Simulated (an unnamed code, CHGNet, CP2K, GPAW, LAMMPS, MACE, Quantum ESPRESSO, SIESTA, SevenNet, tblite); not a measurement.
# CP2K runs on glassy 72SiO2-17Al2O3-6BaO-6ZnO (mol %) (116 atoms)

How do the settings of CP2K change the result for glassy 72SiO2-17Al2O3-6BaO-6ZnO (mol %) (116 atoms)? A plane-wave run serves as the yardstick.

Main program and level: CP2K 2026.2; the method is named at each step.

## (1) The starting structure

The cell holds 116 atoms: 26 Si, 12 Al, 2 Ba, 2 Zn and 74 O. Its edges and angles: a = 12.202 Å, b = 12.202 Å, c = 12.202 Å, α = 90.0°, β = 90.0°, γ = 90.0°. 116 atoms (26 Si, 12 Al, 2 Ba, 2 Zn, 74 O) placed at random at 2.42 g/cm³, melted at 4000 K for 10 ps at fixed volume with the Morse and Coulomb pair potential with partial charges (Pedone, Malavasi, Menziani, Cormack and Segre, J. Phys. Chem. B 110, 11780 (2006)). Quenched from 4000 K to 300 K at 50 K/ps and fixed volume, held 5 ps.

The yardstick, on the same geometry:

| Property | Result |
| --- | --- |
| method | Kohn-Sham DFT, PBE, PAW, plane waves (unnamed code); cutoff 420 eV, Γ point, fermi-dirac smearing of 0.05 eV; PAW set soft_2 |
| r.m.s. force component | 1.26 eV/Å |
| longest force | 5.087 eV/Å |
| pressure | 1.836 GPa |
| gap (highest filled to lowest empty level) | 2.493 eV |
| SCF cycles | 9 |
| time | 19 s on 8 threads of Arm Neoverse V1, shared host |
| CPU time | 2.4 min |

## (2) PBE, DZVP-UZH, 800/50 Ry, diagonalisation

Method: Kohn-Sham DFT, PBE, GTH-PBE pseudopotentials, Gaussian and plane waves, DZVP-MOLOPT (UZH set), diagonalisation.

input.inp reads:

```
&GLOBAL
  PROJECT cell
  RUN_TYPE ENERGY_FORCE
  PRINT_LEVEL LOW
&END GLOBAL
&FORCE_EVAL
  METHOD QS
  STRESS_TENSOR ANALYTICAL
  &DFT
    BASIS_SET_FILE_NAME BASIS_MOLOPT_UZH
    POTENTIAL_FILE_NAME POTENTIAL_UZH
    &MGRID
      CUTOFF 800
      REL_CUTOFF 50
      NGRIDS 5
    &END MGRID
    &QS
      EPS_DEFAULT 1.0E-12
    &END QS
    &SCF
      SCF_GUESS ATOMIC
      EPS_SCF 1.0E-06
      MAX_SCF 200
      ADDED_MOS 14
      &DIAGONALIZATION
        ALGORITHM STANDARD
      &END DIAGONALIZATION
      &SMEAR ON
        METHOD FERMI_DIRAC
        ELECTRONIC_TEMPERATURE [K] 580
      &END SMEAR
      &MIXING
        METHOD BROYDEN_MIXING
        ALPHA 0.3
        NBROYDEN 8
      &END MIXING
      &PRINT
        &RESTART OFF
        &END RESTART
      &END PRINT
    &END SCF
    &XC
      &XC_FUNCTIONAL PBE
      &END XC_FUNCTIONAL
    &END XC
    &PRINT
      &MULLIKEN ON
      &END MULLIKEN
      &LOWDIN ON
      &END LOWDIN
      &MO ON
        EIGENVALUES T
        OCCUPATION_NUMBERS T
        MO_INDEX_RANGE 303 326
        &EACH
          QS_SCF 0
        &END EACH
        ADD_LAST NUMERIC
      &END MO
    &END PRINT
  &END DFT
  &SUBSYS
    &CELL
      A 12.20210 0.00000 0.00000
      B 0.00000 12.20210 0.00000
      C 0.00000 0.00000 12.20210
    &END CELL
    &TOPOLOGY
      COORD_FILE_NAME structure.xyz
      COORD_FILE_FORMAT XYZ
    &END TOPOLOGY
    &KIND Si
      BASIS_SET DZVP-MOLOPT-PBE-GTH-q4
      POTENTIAL GTH-PBE-q4
    &END KIND
    &KIND Al
      BASIS_SET DZVP-MOLOPT-PBE-GTH-q3
      POTENTIAL GTH-PBE-q3
    &END KIND
    &KIND Ba
      BASIS_SET DZVP-MOLOPT-PBE-GTH-q10
      POTENTIAL GTH-PBE-q10
    &END KIND
    &KIND Zn
      BASIS_SET DZVP-MOLOPT-PBE-GTH-q12
      POTENTIAL GTH-PBE-q12
    &END KIND
    &KIND O
      BASIS_SET DZVP-MOLOPT-PBE-GTH-q6
      POTENTIAL GTH-PBE-q6
    &END KIND
  &END SUBSYS
  &PRINT
    &FORCES ON
    &END FORCES
    &STRESS_TENSOR ON
    &END STRESS_TENSOR
  &END PRINT
&END FORCE_EVAL
```

structure.xyz reads:

```xyz
116

Si 1.98589 7.85120 6.90968
Si 9.02931 5.94181 10.14531
Si 9.84160 11.53172 11.33099
Si 2.70594 3.68113 9.47249
Si 5.22238 7.48416 7.22791
Si 5.77843 8.74402 0.19780
Si 6.96899 0.60986 6.86161
Si 6.84111 10.05648 8.30048
Si 8.63518 3.28859 1.95758
Si 1.16310 1.03266 2.83479
Si 2.41138 0.93846 5.68142
Si 5.97708 5.26667 9.48921
Si 1.23168 4.08917 3.59401
Si 2.30778 10.89464 7.82191
Si 1.07452 8.94023 11.98124
Si 8.38748 8.91595 10.43182
Si 9.14901 2.21468 11.29866
Si 12.01834 6.45625 4.99713
Si 5.38601 3.31531 1.75588
Si 6.08177 11.30891 1.61751
Si 11.28011 8.22190 2.26910
Si 10.69538 11.38456 2.23933
Si 4.44388 5.81955 12.13426
Si 2.11536 6.90761 9.87150
Si 10.08821 5.01946 7.11602
Si 1.42655 4.83545 0.57862
Al 2.21029 1.54906 11.95379
Al 7.04232 2.28509 9.23919
Al 4.65449 2.84358 7.13945
Al 0.14691 2.54633 10.84083
Al 0.34776 11.62201 10.24012
Al 3.58656 10.96371 0.23343
Al 4.12358 3.38779 4.66169
Al 6.92835 12.02480 10.84108
Al 10.35714 5.68276 0.77081
Al 8.09707 0.60364 3.72420
Al 4.71892 1.49439 11.36857
Al 4.23193 9.34534 9.84941
Ba 10.66049 1.81299 5.28082
Ba 8.06046 6.09629 3.70480
Zn 6.68577 5.03556 6.51739
Zn 0.16082 2.59258 7.74296
O 5.04069 2.23372 0.66050
O 12.06251 0.00439 2.63883
O 1.18446 11.53843 8.76367
O 8.99209 2.47483 0.64940
O 10.85377 6.16499 6.09861
O 3.48260 0.30945 11.66570
O 10.83132 9.78291 2.54475
O 1.18031 7.77201 10.97030
O 9.51861 4.55968 1.93257
O 9.80878 5.62773 8.65690
O 10.82766 11.80077 10.18094
O 10.64340 2.41589 10.88159
O 3.53666 10.46550 8.84664
O 6.40439 11.80858 0.15692
[... 56 atom lines left out ...]
O 7.88085 1.11930 8.22885
O 7.63339 0.86098 5.39211
O 9.19611 7.56018 10.31993
O 2.09193 1.25669 1.56333
```

Launch:

```bash
$ OMP_NUM_THREADS=1 mpirun -np 4 cp2k.psmp -i input.inp > output.txt
```

Numbers of over 12 decimals in the logs are rounded to 6 here.

The program printed:

```text
CP2K| version string:                                       CP2K version 2026.2
 CP2K| Input file name                                                 input.inp
 GLOBAL| Basis set file name                                    BASIS_MOLOPT_UZH
 GLOBAL| Potential file name                                       POTENTIAL_UZH
 GLOBAL| Run type                                                   ENERGY_FORCE
 GLOBAL| Total number of message passing processes                             4
 GLOBAL| Number of threads for this process                                    1
 TOTAL NUMBERS AND MAXIMUM NUMBERS
  Total number of            - Atomic kinds:                                   5
                             - Atoms:                                        116
                             - Shell sets:                                   116
                             - Shells:                                       586
                             - Primitive Cartesian functions:                546
                             - Cartesian basis functions:                   1658
                             - Spherical basis functions:                   1534
  Maximum angular momentum of- Orbital basis functions:                        3
                             - Local part of the GTH pseudopotential:          2
                             - Non-local part of the GTH pseudopotential:      4
 SCF PARAMETERS         Density guess:                                    ATOMIC
                        max_scf:                                             200
                        eps_scf:                                        1.00E-06
                        added MOs                                        14    0
                        Mixing method:                            BROYDEN_MIXING
                                                charge density mixing in g-space
                        Smear method:                                FERMI_DIRAC
                        Electronic temperature [K]:                        580.0
                        Electronic temperature [a.u.]:                  1.84E-03
                        Accuracy threshold:                             1.00E-10
 Extrapolation method: initial_guess
 Number of electrons:                                                        628
 Number of occupied orbitals:                                                314
 Number of molecular orbitals:                                               328
 Number of orbital functions:                                               1534
 Number of independent orbital functions:                                   1534
 SCF WAVEFUNCTION OPTIMIZATION
  Step     Update method       Convergence         Total energy    Change
     1 NoMix/Diag. 0.30E+00     2.01244622     -1492.6292578528 -1.49E+03
     2 Broy./Diag. 0.30E+00     0.14379649     -1369.0961410709  1.24E+02
     3 Broy./Diag. 0.30E+00     0.07334499     -1470.1367574473 -1.01E+02
     4 Broy./Diag. 0.30E+00     0.01593360     -1492.8186054507 -2.27E+01
     5 Broy./Diag. 0.30E+00     0.01768750     -1489.0931847112  3.73E+00
     6 Broy./Diag. 0.30E+00     0.00206326     -1491.3244249225 -2.23E+00
     7 Broy./Diag. 0.30E+00     0.00490458     -1491.1854109054  1.39E-01
[...]
18 Broy./Diag. 0.30E+00     0.00000171     -1491.3567261143 -3.05E-05
    19 Broy./Diag. 0.30E+00     0.00000135     -1491.3566475696  7.85E-05
    20 Broy./Diag. 0.30E+00     0.00000056     -1491.3566384797  9.09E-06
  *** SCF run converged in    20 steps ***
  Electronic density on regular grids:       -627.9999999999        0.0000000001
  Core density on regular grids:              627.9999999995       -0.0000000005
  Total charge density on r-space grids:       -0.0000000004
  Total charge density g-space grids:          -0.0000000004
  Overlap energy of the core charge distribution:               1.61991e-06
  Self energy of the core charge distribution:              -3672.469674
  Core Hamiltonian energy:                                   1041.447867
  Hartree energy:                                            1473.571706
  Exchange-correlation energy:                               -333.906538
  Electronic entropic energy:                                  -5.11e-12
  Fermi energy:                                                 0.118385
  Total energy:                                             -1491.356638
  Total energy (extrapolated to T->0):                      -1491.356638
 MO| EIGENVALUES AND OCCUPATION NUMBERS
 MO|
 MO|  Index      Eigenvalue [a.u.]        Eigenvalue [eV]             Occupation
 MO|    303               0.025532               0.694762               2.000000
 MO|    304               0.026473               0.720375               2.000000
 MO|    305               0.027744               0.754951               2.000000
 MO|    306               0.029234               0.795508               2.000000
 MO|    307               0.030303               0.824589               2.000000
 MO|    308               0.032726               0.890524               2.000000
[...]
MO|    324               0.228964               6.230439               0.000000
 MO|    325               0.233995               6.367326               0.000000
 MO|    326               0.239618               6.520347               0.000000
 MO| Sum:                                                             628.000000
 MO| E(Fermi):            0.118385 a.u.          3.221430 eV
 !-----------------------------------------------------------------------------!
                     Mulliken Population Analysis
 #  Atom  Element  Kind  Atomic population                           Net charge
       1     Si       1          2.919407                              1.080593
       2     Si       1          2.975121                              1.024879
       3     Si       1          2.921319                              1.078681
       4     Si       1          2.889904                              1.110096
       5     Si       1          2.900656                              1.099344
       6     Si       1          2.926842                              1.073158
[...]
# Total charge                            628.000000                  0.000000
 !-----------------------------------------------------------------------------!
 LOWDIN POPULATION ANALYSIS
 #  Atom  Element  Kind  Atomic population                           Net charge
[...]
114     O        5          6.108209                             -0.108209
     115     O        5          5.996913                              0.003087
     116     O        5          6.090288                             -0.090288
 # Total charge                            628.000000                  0.000000
 ENERGY| Total FORCE_EVAL ( QS ) energy [hartree]          -1491.356657
 FORCES| Atomic forces [hartree/bohr]
 FORCES|   Atom     x               y               z               |f|
 FORCES|      1  3.08486078E-02 -7.19785492E-03  5.58621292E-02   6.42185580E-02
 FORCES|      2  2.22969049E-02  2.57923709E-02 -6.67001512E-02   7.49086680E-02
 FORCES|      3  2.64400009E-03  1.21010787E-02  2.80212202E-02   3.06368345E-02
 FORCES|      4 -5.99875765E-02 -2.75651300E-03  2.62408208E-02   6.55338720E-02
 FORCES|      5 -3.90064009E-02  2.04276404E-02  4.02165552E-02   5.96335402E-02
 FORCES|      6 -1.61087983E-02 -1.41539854E-02 -8.59718655E-02   8.86058144E-02
[...]
FORCES|    114  9.11620259E-03 -2.99569725E-03  6.57583314E-03   1.16327526E-02
 FORCES|    115  1.63065148E-02  1.44653981E-02  3.86071099E-03   2.21371917E-02
 FORCES|    116 -1.88132626E-03 -9.15312206E-03 -2.08757017E-02   2.28716845E-02
 FORCES| Sum     1.73995162E-03 -4.99116314E-05  9.03522177E-04
 FORCES| Total atomic force                                       1.96119227E-03
 STRESS| Analytical stress tensor [bar]
 STRESS|                        x                   y                   z
 STRESS|      x        3.11527274812E+04  -1.81905707327E+04   6.22594472506E+03
 STRESS|      y       -1.81905707327E+04   4.47997013534E+02   5.42769911613E+02
 STRESS|      z        6.22594472506E+03   5.42769911613E+02   2.60955083138E+04
 STRESS| 1/3 Trace                                             1.92320776028E+04
```

Banners, paths, timers and routine set-up lines are dropped from the logs unmarked, and long logs keep their key lines alone; longer cuts are marked.

Numbers from this run, and their distance from the reference:

```yaml
r_m_s_force_component: 1.25 eV/Å
r_m_s_difference_of_force_components: 72.59 meV/Å
longest_difference_of_force_vectors: 255.6 meV/Å
force_difference_over_r_m_s_force: 5.76 %
slope_of_forces_against_the_reference_s: 0.9904
correlation_of_force_components: 0.9984
spacing_of_highest_filled_and_lowest_empty_level: 2.431 eV
gap_difference: -0.0619 eV
pressure: 1.923 GPa
pressure_difference: 0.0875 GPa
```

Length of the force difference by element (eV/Å):

| element | atoms | mean | most |
| --- | --- | --- | --- |
| Al | 12 | 0.15 | 0.22 |
| Ba | 2 | 0.19 | 0.25 |
| O | 74 | 0.092 | 0.26 |
| Si | 26 | 0.14 | 0.25 |
| Zn | 2 | 0.066 | 0.090 |

Levels nearest the highest filled one (eV from it): -1.31, -1.29, -1.25, -1.21, -1.18, -1.12, -1.07, -1.05, -0.97, -0.91, -0.42, 0.00, 2.43, 2.81, 3.03, 3.14, 3.35, 3.53, 3.80, 3.95, 4.05, 4.22, 4.36, 4.51.

A closer look about O50, which bears the longest force: 10 atoms, nearest first, numbered in the order of the input, with positions taken from that point.

| atom | x | y | z | distance (Å) | bonds | Mulliken charge (e) | Fx | Fy | Fz (eV/Å) |
| --- | --- | --- | --- | --- | --- | --- | --- | --- | --- |
| O50 | 0.00 | 0.00 | 0.00 | 0.00 | 2 | -0.50 | 0.58 | -4.37 | -2.58 |
| Si15 | -0.11 | 1.17 | 1.01 | 1.55 | 4 | 1.02 | -2.03 | 3.78 | 1.41 |
| Si24 | 0.94 | -0.86 | -1.10 | 1.68 | 4 | 1.11 | -0.32 | 0.78 | -0.75 |
| O61 | 2.24 | 0.06 | -1.09 | 2.49 | 2 | -0.69 | 1.82 | -0.35 | 0.40 |
| O64 | -0.93 | 2.39 | 0.27 | 2.57 | 2 | -0.77 | -0.14 | -0.22 | -0.12 |
| O82 | -0.87 | 0.63 | 2.37 | 2.61 | 2 | -0.61 | -0.35 | -0.45 | 1.11 |
| O91 | 1.20 | 2.00 | 1.40 | 2.72 | 2 | -0.69 | 1.17 | 0.02 | 0.91 |
| O78 | 0.38 | -0.67 | -2.62 | 2.73 | 2 | -0.55 | -0.85 | 0.17 | -1.54 |
| O97 | 1.59 | -2.14 | 1.30 | 2.96 | 2 | -0.65 | 0.79 | 0.93 | -0.53 |
| O57 | 1.17 | -2.55 | -1.14 | 3.03 | 2 | -0.61 | -0.26 | 0.69 | 0.27 |

Forces lie 5.8 % from the reference's.

## (3) PBE, SZV-MOLOPT-SR, 800/50 Ry, diagonalisation

Method: Kohn-Sham DFT, PBE, GTH-PBE pseudopotentials, Gaussian and plane waves, SZV-MOLOPT-SR-GTH, diagonalisation.

input.inp, as its differences from that of step 2:

```diff
@@ -9,4 +9,4 @@
   &DFT
-    BASIS_SET_FILE_NAME BASIS_MOLOPT_UZH
-    POTENTIAL_FILE_NAME POTENTIAL_UZH
+    BASIS_SET_FILE_NAME BASIS_MOLOPT
+    POTENTIAL_FILE_NAME GTH_POTENTIALS
     &MGRID
@@ -67,8 +67,31 @@
     &END CELL
-    &TOPOLOGY
-      COORD_FILE_NAME structure.xyz
-      COORD_FILE_FORMAT XYZ
-    &END TOPOLOGY
+    &COORD
+      Si 1.98589 7.85120 6.90968
+      Si 9.02931 5.94181 10.14531
+      Si 9.84160 11.53172 11.33099
+      Si 2.70594 3.68113 9.47249
+      Si 5.22238 7.48416 7.22791
+      Si 5.77843 8.74402 0.19780
+      Si 6.96899 0.60986 6.86161
+      Si 6.84111 10.05648 8.30048
+      Si 8.63518 3.28859 1.95758
+      Si 1.16310 1.03266 2.83479
+      Si 2.41138 0.93846 5.68142
+      Si 5.97708 5.26667 9.48921
+      Si 1.23168 4.08917 3.59401
+      Si 2.30778 10.89464 7.82191
+      Si 1.07452 8.94023 11.98124
+      Si 8.38748 8.91595 10.43182
+      Si 9.14901 2.21468 11.29866
+      Si 12.01834 6.45625 4.99713
+      Si 5.38601 3.31531 1.75588
+      Si 6.08177 11.30891 1.61751
+[... 92 atom lines left out ...]
+      O 7.88085 1.11930 8.22885
+      O 7.63339 0.86098 5.39211
+      O 9.19611 7.56018 10.31993
+      O 2.09193 1.25669 1.56333
+    &END COORD
     &KIND Si
-      BASIS_SET DZVP-MOLOPT-PBE-GTH-q4
+      BASIS_SET SZV-MOLOPT-SR-GTH-q4
       POTENTIAL GTH-PBE-q4
@@ -76,3 +99,3 @@
     &KIND Al
-      BASIS_SET DZVP-MOLOPT-PBE-GTH-q3
+      BASIS_SET SZV-MOLOPT-SR-GTH-q3
       POTENTIAL GTH-PBE-q3
@@ -80,3 +103,3 @@
     &KIND Ba
-      BASIS_SET DZVP-MOLOPT-PBE-GTH-q10
+      BASIS_SET SZV-MOLOPT-SR-GTH-q10
       POTENTIAL GTH-PBE-q10
@@ -84,3 +107,3 @@
     &KIND Zn
-      BASIS_SET DZVP-MOLOPT-PBE-GTH-q12
+      BASIS_SET SZV-MOLOPT-SR-GTH-q12
       POTENTIAL GTH-PBE-q12
@@ -88,3 +111,3 @@
     &KIND O
-      BASIS_SET DZVP-MOLOPT-PBE-GTH-q6
+      BASIS_SET SZV-MOLOPT-SR-GTH-q6
       POTENTIAL GTH-PBE-q6
```

Launch:

```bash
$ OMP_NUM_THREADS=2 cp2k.psmp -i input.inp > output.txt
```

The program printed:

```text
CP2K| version string:                                       CP2K version 2026.2
 CP2K| Input file name                                                 input.inp
 GLOBAL| Basis set file name                                        BASIS_MOLOPT
 GLOBAL| Potential file name                                      GTH_POTENTIALS
 GLOBAL| Run type                                                   ENERGY_FORCE
 GLOBAL| Total number of message passing processes                             1
 GLOBAL| Number of threads for this process                                    2
[... lines left out ...]
                        Smear method:                                FERMI_DIRAC
[... lines left out ...]
 Number of electrons:                                                        628
[... lines left out ...]
  Step     Update method    Convergence         Total energy    Change
[... lines left out ...]
  *** SCF run converged in    21 steps ***
[... lines left out ...]
  Fermi energy:                                                 0.174198
  Total energy:                                             -1483.272202
  Total energy (extrapolated to T->0):                      -1483.272202
[... lines left out ...]
 MO| E(Fermi):            0.174198 a.u.          4.740178 eV
[... lines left out ...]
     115     O        5          6.658583                             -0.658583
     116     O        5          6.643589                             -0.643589
 # Total charge                            628.000000                 -0.000000
 ENERGY| Total FORCE_EVAL ( QS ) energy [hartree]          -1483.272188
 FORCES| Atomic forces [hartree/bohr]
 FORCES|   Atom     x               y               z               |f|
 FORCES|      1  3.07177640E-02 -1.60056198E-02  4.18075163E-02   5.42920741E-02
 FORCES|      2  3.94844914E-02  1.46048403E-02 -9.16452190E-02   1.00852231E-01
 FORCES|      3 -1.03934856E-03  4.74532409E-03  4.67751521E-02   4.70267286E-02
[...]
FORCES|    115  4.01382706E-02  6.03378048E-03  6.81365538E-03   4.11571765E-02
 FORCES|    116  3.11859609E-02 -1.00145001E-03 -6.75796434E-02   7.44350405E-02
 FORCES| Sum     2.59501105E-03 -7.16764182E-04  1.83608296E-03
 FORCES| Total atomic force                                       3.25868591E-03
 STRESS| Analytical stress tensor [bar]
 STRESS|                        x                   y                   z
 STRESS|      x        1.92271205413E+05  -1.72688327378E+04   7.59661968613E+03
 STRESS|      y       -1.72688327378E+04   1.61491338627E+05   6.85478934974E+03
 STRESS|      z        7.59661968613E+03   6.85478934974E+03   2.02522509743E+05
 STRESS| 1/3 Trace                                             1.85428351261E+05
```

Compared with the plane-wave run:

```
r.m.s. force component                           : 1.936 eV/Å
r.m.s. difference of force components            : 1002 meV/Å
longest difference of force vectors              : 4293 meV/Å
force difference over r.m.s. force               : 79.54 %
slope of forces against the reference's          : 1.363
correlation of force components                  : 0.8874
gap (highest filled to lowest empty level) : 1.594 eV
gap difference                                   : -0.8988 eV
pressure                                         : 18.54 GPa
pressure difference                              : 16.71 GPa
```

This is a coarse setting, run to see what it loses.

Against the first run (5.8 %), the force difference from the reference is 80 %, with 476 basis functions against 1534; this set comes with other potentials too, so the change isn't the basis's alone.

(Continued in part 2 of 2.)

[Also dropped from logs without a mark: logging warnings of Python, and SIESTA's first energy breakdown and zero terms.]

[Logs are printed without paths, hosts, clocks, repeated set-up lines and the standing remarks that a program may print on its own settings, such as how far it seeks lower states.]

[Hosts, paths, dates, database ids (printed as entryN), source tags and the programs' standing remarks are cut or masked in the printed files.]

[This study's Quantum ESPRESSO runs used version 7.5.]
